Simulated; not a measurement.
# Se (P3_121, 3 atoms in the cell): the dielectric response against the k mesh

Aim: how dense a k mesh do ε∞ and the zone-centre modes of Se (P3_121, 3 atoms in the cell) need?

Calculated with an electronic-structure code; DFT PBEsol, scalar-relativistic, plane waves, PAW; PAW set soft_1.

Report form: the programs' logs are mostly left out.

### Step 1. The starting structure

Symmetry: P3_121, No. 152, trigonal system. Conventional cell: a = 4.366 Å, b = 4.366 Å, c = 4.954 Å, α = 90.00°, β = 90.00°, γ = 120.00°. Se has 2 Se at 2.37 Å nearest.

Structure file:

```cif
data_structure
_symmetry_space_group_name_H-M 'P3_121'
_symmetry_Int_Tables_number 152
_cell_length_a 4.3662
_cell_length_b 4.3662
_cell_length_c 4.9536
_cell_angle_alpha 90.000
_cell_angle_beta 90.000
_cell_angle_gamma 120.000
_cell_volume 81.78
loop_
_atom_site_label
_atom_site_type_symbol
_atom_site_symmetry_multiplicity
_atom_site_Wyckoff_symbol
_atom_site_fract_x
_atom_site_fract_y
_atom_site_fract_z
_atom_site_occupancy
Se1 Se 3 a 0.22540 0.00000 0.33333 1
```

### Step 2. Bringing the structure to rest

Harmonic phonons are second derivatives at a point where the forces vanish, and they are wanted at zero stress, so atoms and cell are relaxed first.

Contents of input.yaml:

```yaml
crystal:
  lattice:
    - [4.3662, 0.0, 0.0]
    - [-2.1831, 3.781240118, 0.0]
    - [0.0, 0.0, 4.9536]
  atoms:
    - { symbol: Se, position: [0.2254, 0.0, 0.33333333] }
    - { symbol: Se, position: [0.0, 0.2254, 0.66666667] }
    - { symbol: Se, position: [0.7746, 0.7746, 0.0] }
kpoints:
  mp_grid: { grid: [9, 9, 6] }
hamiltonian:
  xc: pbesol
  pseudopotentials: { kind: paw, paw: { folder: soft_1 }, xc_functional: pbe }
scf:
  occupations: { method: gaussian, width: 0.02 }
output:
  forces: true
  stress: true
  eigenvalues: true
  write_density: true
  write_potential: true
  elf: true
  volumetric_format: npy
relax:
  adjacent_minimum: "off"
  f_tol: 0.005
  max_steps: 80
  cell: { stress_tol: 0.05 }
```

Run with:

```sh
$ dft run input.yaml --threads 4 --pin off --max-ram 10240MiB --backend cpu --events-out ev --progress --plain --runs-dir out
```

Run time: 22 s. Hardware: 4 threads of AMD EPYC 7B13 (Zen 3), shared host; peak memory 0.51 GiB; 83 s of CPU time.

The steps of the relaxation:

```csv
step,energy less that of the first step (eV),largest force component (eV/Å),pressure (GPa),volume (Å³)
1,0.0000,0.2859,0.16,81.78
2,-0.0393,0.1861,0.61,76.64
3,-0.0694,0.1127,-0.22,71.76
4,-0.0715,0.0146,0.39,71.58
5,-0.0709,0.0080,-0.43,73.02
6,-0.0721,0.0003,0.01,72.29
7*,-0.0712,0.0000,0.01,72.29
```

Relaxation steps marked * repeat the geometry before them on a plane-wave basis chosen anew for their cell, so energy and pressure can jump there. Relaxation step 5 was tried and not accepted.

Forces are held to the 6 operations that the run works with; a distortion that breaks them can't arise in this run.

```csv
"conventional cell, symmetrised",before,after,change
a (Å),4.366,4.037,-7.5 %
b (Å),4.366,4.037,-7.5 %
c (Å),4.954,5.121,+3.4 %
volume (Å³/atom),27.26,24.10,-11.6 %
```

The atoms that moved most (Å, as changes of fractional coordinates times the final cell):

```csv
atom,dx,dy,dz,length
Se1,0.095,0.000,0.000,0.095
Se2,-0.047,0.082,0.000,0.095
Se3,-0.047,-0.082,0.000,0.095
```

The relaxed structure:

```
Se
1.0
     4.03727    0.00000    0.00000
    -2.01863    3.49638    0.00000
     0.00000    0.00000    5.12116
Se
3
Direct
  0.24881 0.00000 0.33333
  0.00000 0.24881 0.66667
  0.75119 0.75119 0.00000
```

This step gave:

| Item | Value |
| --- | --- |
| pressure | 0.007690 GPa |
| gap on the k-mesh | 0.4453 eV |
| volume per atom | 24.10 Å³ |

Valence density in the ac plane at fractional y = 0.000, with atoms of Se within 0.2 Å of it. It is the smooth field of the valence electrons, not physical close to the nuclei.

Ten steps, logarithmic in the rise over the least value, from '0' (0 e/Å³) to '9' (39 e/Å³), each cell a mean:
```
11000000001121
10000000001121
10000000001111
10000000001111
11000000001121
11000000001121
11100000001111
11111100001111
11222210000011
12466421000001
13799621000000
13799621000000
12566421000001
11222210000011
11111100001111
11000000001111
11000000001221
```
Columns run along a (4.0 Å), rows up along c (5.1 Å). Atoms in or near the plane, at fractional coordinates: Se at (0.25, 0.33).

Electrostatic potential energy in the ac plane at fractional y = 0.000, with atoms of Se within 0.2 Å of it. With pseudopotentials it is smooth inside the atoms' cores, unlike the true potential.

Values in eV, 17 rows by 14 columns, each cell a mean:
```
  2   7  10  11  12  12  12  12  11   8   3  -3  -7  -5
  5   8  11  12  12  12  12  12  11   9   5   1  -1   0
  6   9  11  12  12  12  12  12  11   9   7   4   3   3
  5   8  11  12  12  12  12  12  11   9   5   2  -1   1
  2   7  10  11  12  12  12  12  11   8   3  -3  -7  -6
  0   6   9  11  11  12  12  12  11   8   2  -5  -9  -7
  3   6   8   8   9  10  11  11  11   9   5  -1  -5  -3
  5   5   3   1   2   5   9  10  11  10   8   5   3   3
  4  -2  -9 -11 -11  -7   3   8  11  11  10   9   8   7
  0 -10  -7   1  -1  -9  -6   5  10  11  11  11  10   8
 -4 -12   5  12  11  -1 -10   2  10  11  12  11  10   7
 -4 -12   5  12  12  -1 -10   2  10  11  12  11  10   7
  0 -10  -7   2   0  -9  -6   5  10  11  11  11  10   8
  4  -2  -9 -10 -10  -7   3   8  11  11  10   9   8   7
  5   5   2   0   1   4   8  10  11  10   8   6   3   4
  2   6   8   9   9  10  11  11  11   9   5  -1  -5  -3
  0   6   9  10  11  12  12  12  11   8   2  -5  -9  -7
```
Columns run along a (4.0 Å; values clipped at the 3rd and 97th percentile), rows up along c (5.1 Å). Atoms in or near the plane, at fractional coordinates: Se at (0.25, 0.33).

ELF in the ac plane at fractional y = 0.000, with atoms of Se within 0.2 Å of it. It is the smooth field of the valence electrons, not physical close to the nuclei.

Values, 17 rows by 14 columns, each cell a mean:
```
0.55 0.45 0.27 0.14 0.06 0.03 0.05 0.14 0.40 0.59 0.68 0.70 0.67 0.63
0.56 0.44 0.25 0.13 0.04 0.02 0.03 0.10 0.27 0.42 0.57 0.64 0.67 0.65
0.56 0.43 0.24 0.12 0.04 0.02 0.03 0.07 0.19 0.33 0.50 0.61 0.67 0.65
0.56 0.44 0.25 0.12 0.04 0.02 0.03 0.09 0.26 0.41 0.56 0.64 0.67 0.65
0.55 0.45 0.27 0.14 0.06 0.03 0.05 0.14 0.41 0.60 0.69 0.70 0.67 0.63
0.54 0.46 0.31 0.20 0.12 0.08 0.07 0.15 0.47 0.69 0.76 0.74 0.68 0.62
0.56 0.50 0.42 0.38 0.34 0.26 0.15 0.14 0.38 0.67 0.78 0.76 0.69 0.63
0.59 0.59 0.60 0.60 0.60 0.56 0.37 0.21 0.24 0.48 0.70 0.71 0.65 0.61
0.61 0.67 0.70 0.69 0.71 0.73 0.64 0.41 0.18 0.24 0.45 0.52 0.52 0.53
0.61 0.66 0.56 0.44 0.53 0.71 0.77 0.63 0.25 0.12 0.16 0.23 0.32 0.44
0.58 0.59 0.31 0.15 0.26 0.59 0.80 0.73 0.35 0.11 0.06 0.09 0.21 0.39
0.58 0.59 0.31 0.15 0.27 0.59 0.80 0.73 0.35 0.11 0.06 0.09 0.21 0.39
0.61 0.66 0.55 0.43 0.52 0.71 0.77 0.63 0.26 0.12 0.15 0.22 0.31 0.43
0.61 0.67 0.69 0.68 0.71 0.73 0.64 0.41 0.18 0.24 0.45 0.53 0.52 0.53
0.59 0.60 0.61 0.62 0.62 0.57 0.39 0.21 0.23 0.47 0.70 0.71 0.65 0.61
0.56 0.50 0.41 0.37 0.32 0.25 0.14 0.14 0.39 0.67 0.78 0.76 0.69 0.63
0.54 0.46 0.31 0.21 0.13 0.09 0.07 0.15 0.47 0.70 0.77 0.75 0.68 0.62
```
Columns run along a (4.0 Å), rows up along c (5.1 Å). Atoms in or near the plane, at fractional coordinates: Se at (0.25, 0.33).

In this step the volume went from 27.26 to 24.10 Å³/atom.

### Step 3. Relaxation

The relaxation is repeated from its end, on the mesh and smearing that suit the cell and gap now reached.

input.yaml, the sections that differ from step 2:

```yaml
crystal:
  lattice:
    - [4.0372674961, 0.0, 0.0]
    - [-2.018633748, 3.4963762135, 0.0]
    - [0.0, 0.0, 5.1211584907]
  atoms:
    - { symbol: Se, position: [0.2488111896, 0.0, 0.3333333333] }
    - { symbol: Se, position: [0.0, 0.2488111896, 0.6666666667] }
    - { symbol: Se, position: [0.7511888104, 0.7511888104, 0.0] }
kpoints:
  mp_grid: { grid: [12, 12, 8] }
output:
  forces: true
  stress: true
  eigenvalues: true
# hamiltonian, scf, relax: as in step 2
```

It took 9 s on 4 threads; peak memory 0.56 GiB.

Little changed from the start: no atom moved by 0.005 Å and no cell edge by 0.1 %.

Numbers from this step:

| Property | Result |
| --- | --- |
| pressure | 0.006893 GPa |
| gap on the k-mesh | 0.4455 eV |

In this step the volume went from 24.10 to 24.10 Å³/atom.

### Step 4. Tight relaxation

Phonons need small forces and stress, so the relaxation is finished with tight tolerances on 12×12×8 k points.

input.yaml, as its differences from that of step 3:

```diff
@@ -15,3 +15,3 @@
 scf:
-  occupations: { method: gaussian, width: 0.02 }
+  occupations: { method: fixed }
 output:
@@ -22,4 +22,4 @@
   adjacent_minimum: "off"
-  f_tol: 0.005
-  max_steps: 80
-  cell: { stress_tol: 0.05 }
+  f_tol: 0.001
+  max_steps: 60
+  cell: { stress_tol: 0.01 }
```

Wall time 12 s (4 threads); peak memory 0.56 GiB; 46 s of CPU time.

Little changed from the start: no atom moved by 0.005 Å and no cell edge by 0.1 %.

This step gave:

* pressure: -0.006707 GPa
* gap on the k-mesh: 0.4440 eV

The largest force component left is 0.12 meV/Å and the pressure is -0.007 GPa, within the tolerances set. The cell now holds 24.10 Å³/atom.

### Step 5. Response on one mesh, 4×4×3

Phonons follow from the second derivative of the energy, found here by linear response.

The response is solved on 4×4×3 k points.

input.yaml, the sections that differ from step 4:

```yaml
crystal:
  lattice:
    - [4.0374009182, 0.0, 0.0]
    - [-2.0187004591, 3.4964917605, 0.0]
    - [0.0, 0.0, 5.122188359]
  atoms:
    - { symbol: Se, position: [0.2487681393, 0.0, 0.3333333333] }
    - { symbol: Se, position: [0.0, 0.2487681393, 0.6666666667] }
    - { symbol: Se, position: [0.7512318607, 0.7512318607, 0.0] }
kpoints:
  mp_grid: { grid: [4, 4, 3] }
output:
  eigenvalues: true
phonons:
  method: dfpt
  dielectric: true
  rigid_motions: translations
  field_mesh: kpoints
# hamiltonian, scf: as in step 4
# relax: removed
```

Wall time 10 s (4 threads); peak memory 0.57 GiB.

A gap read on the k-mesh alone can miss the band edges.

This step gave:

| Property | Result |
| --- | --- |
| gap on the k-mesh | 1.174 eV |
| sum-rule residual before enforcement | 7.60e-5 eV/Å² |
| miss of the charge sum rule | 1.21e-5 e |
| point group | 32 |
| highest optical mode at the zone centre (no LO-TO term) | 202.0 cm⁻¹ |
| lowest optical zone-centre mode | 124.0 cm⁻¹ |
| mean high-frequency dielectric constant | 17.40 |
| largest Born charge (third of the trace) | 0 e |
| mean static dielectric constant | 21.79 |
| top of the zone-centre spectrum with the field | 202.5 cm⁻¹ |

The lowest optical mode is real, 124 cm⁻¹, and the highest lies at 202.0 cm⁻¹.

### Step 6. Response on one mesh, 16×16×11

The response is solved on 16×16×11 k points.

input.yaml, as its differences from that of step 5:

```diff
@@ -10,3 +10,3 @@
 kpoints:
-  mp_grid: { grid: [4, 4, 3] }
+  mp_grid: { grid: [16, 16, 11] }
 hamiltonian:
```

Run time: 12 min. Hardware: 4 threads; peak memory 8.2 GiB; 47 min of CPU time.

Numbers from this step:

```
gap on the k-mesh                                       : 0.6656 eV
sum-rule residual before enforcement                    : 3.82e-5 eV/Å²
miss of the charge sum rule                             : 1.90e-5 e
highest optical mode at the zone centre (no LO-TO term) : 201 cm⁻¹
lowest optical zone-centre mode                         : 126.9 cm⁻¹
mean high-frequency dielectric constant                 : 23.36
mean static dielectric constant                         : 27.94
top of the zone-centre spectrum with the field          : 201.2 cm⁻¹
```

The lowest optical mode is real, 127 cm⁻¹, and the highest lies at 201.0 cm⁻¹.

Between step 5 and this run (k-mesh 16×16×11 and k divisions 16) the value for the mean high-frequency dielectric constant moves from 17.4 to 23.4 (+34 %).

### Step 7. All members side by side

The members are set side by side, also those not shown above.

One cell throughout; the field response is solved on the k mesh of the run itself. The axis is the Cartesian z axis of the cell. The response against the k mesh:

```csv
k divisions along a1,ε∞ along the axis,"ε∞ across the axis, mean",mode 8 E (cm⁻¹)
4,23.38,14.41,202
6,25.26,17.98,200.9
8,26.82,18.5,201.1
10,28.62,19.3,200.9
12,28.96,19.77,201
14,29.45,19.84,201
16,30,20.04,201
```

### Step 8. What came out

```
members                                : 7
last mode of the table, 4 k divisions  : 202.0 cm⁻¹
last mode of the table, 16 k divisions : 201 cm⁻¹
```

ε∞ along z, the slower component, goes from 23.38 at 4 divisions to 30.00 at 16; the two finest meshes still differ by 1.8 %. The highest mode without the field stays within 1 cm⁻¹ of its last value from 6 divisions on. With bars of 1 % on ε∞ and 1 cm⁻¹ on this mode, ε∞ needs the denser mesh. These are harmonic frequencies at zero temperature: anharmonic shifts, linewidths and thermal expansion are left out. The PAW files were made for PBE; the program adapts parts of them to the functional of the run, but their partial waves stay those of PBE, an approximation that was not tested in this session. Only the zone centre was solved, so an instability at another wavevector cannot show here.

[Logs are printed without paths, hosts, clocks, repeated set-up lines and the standing remarks that a program may print on its own settings, such as how far it seeks lower states.]

[Hosts, paths, dates, database ids (printed as entryN), source tags and the programs' standing remarks are cut or masked in the printed files.]
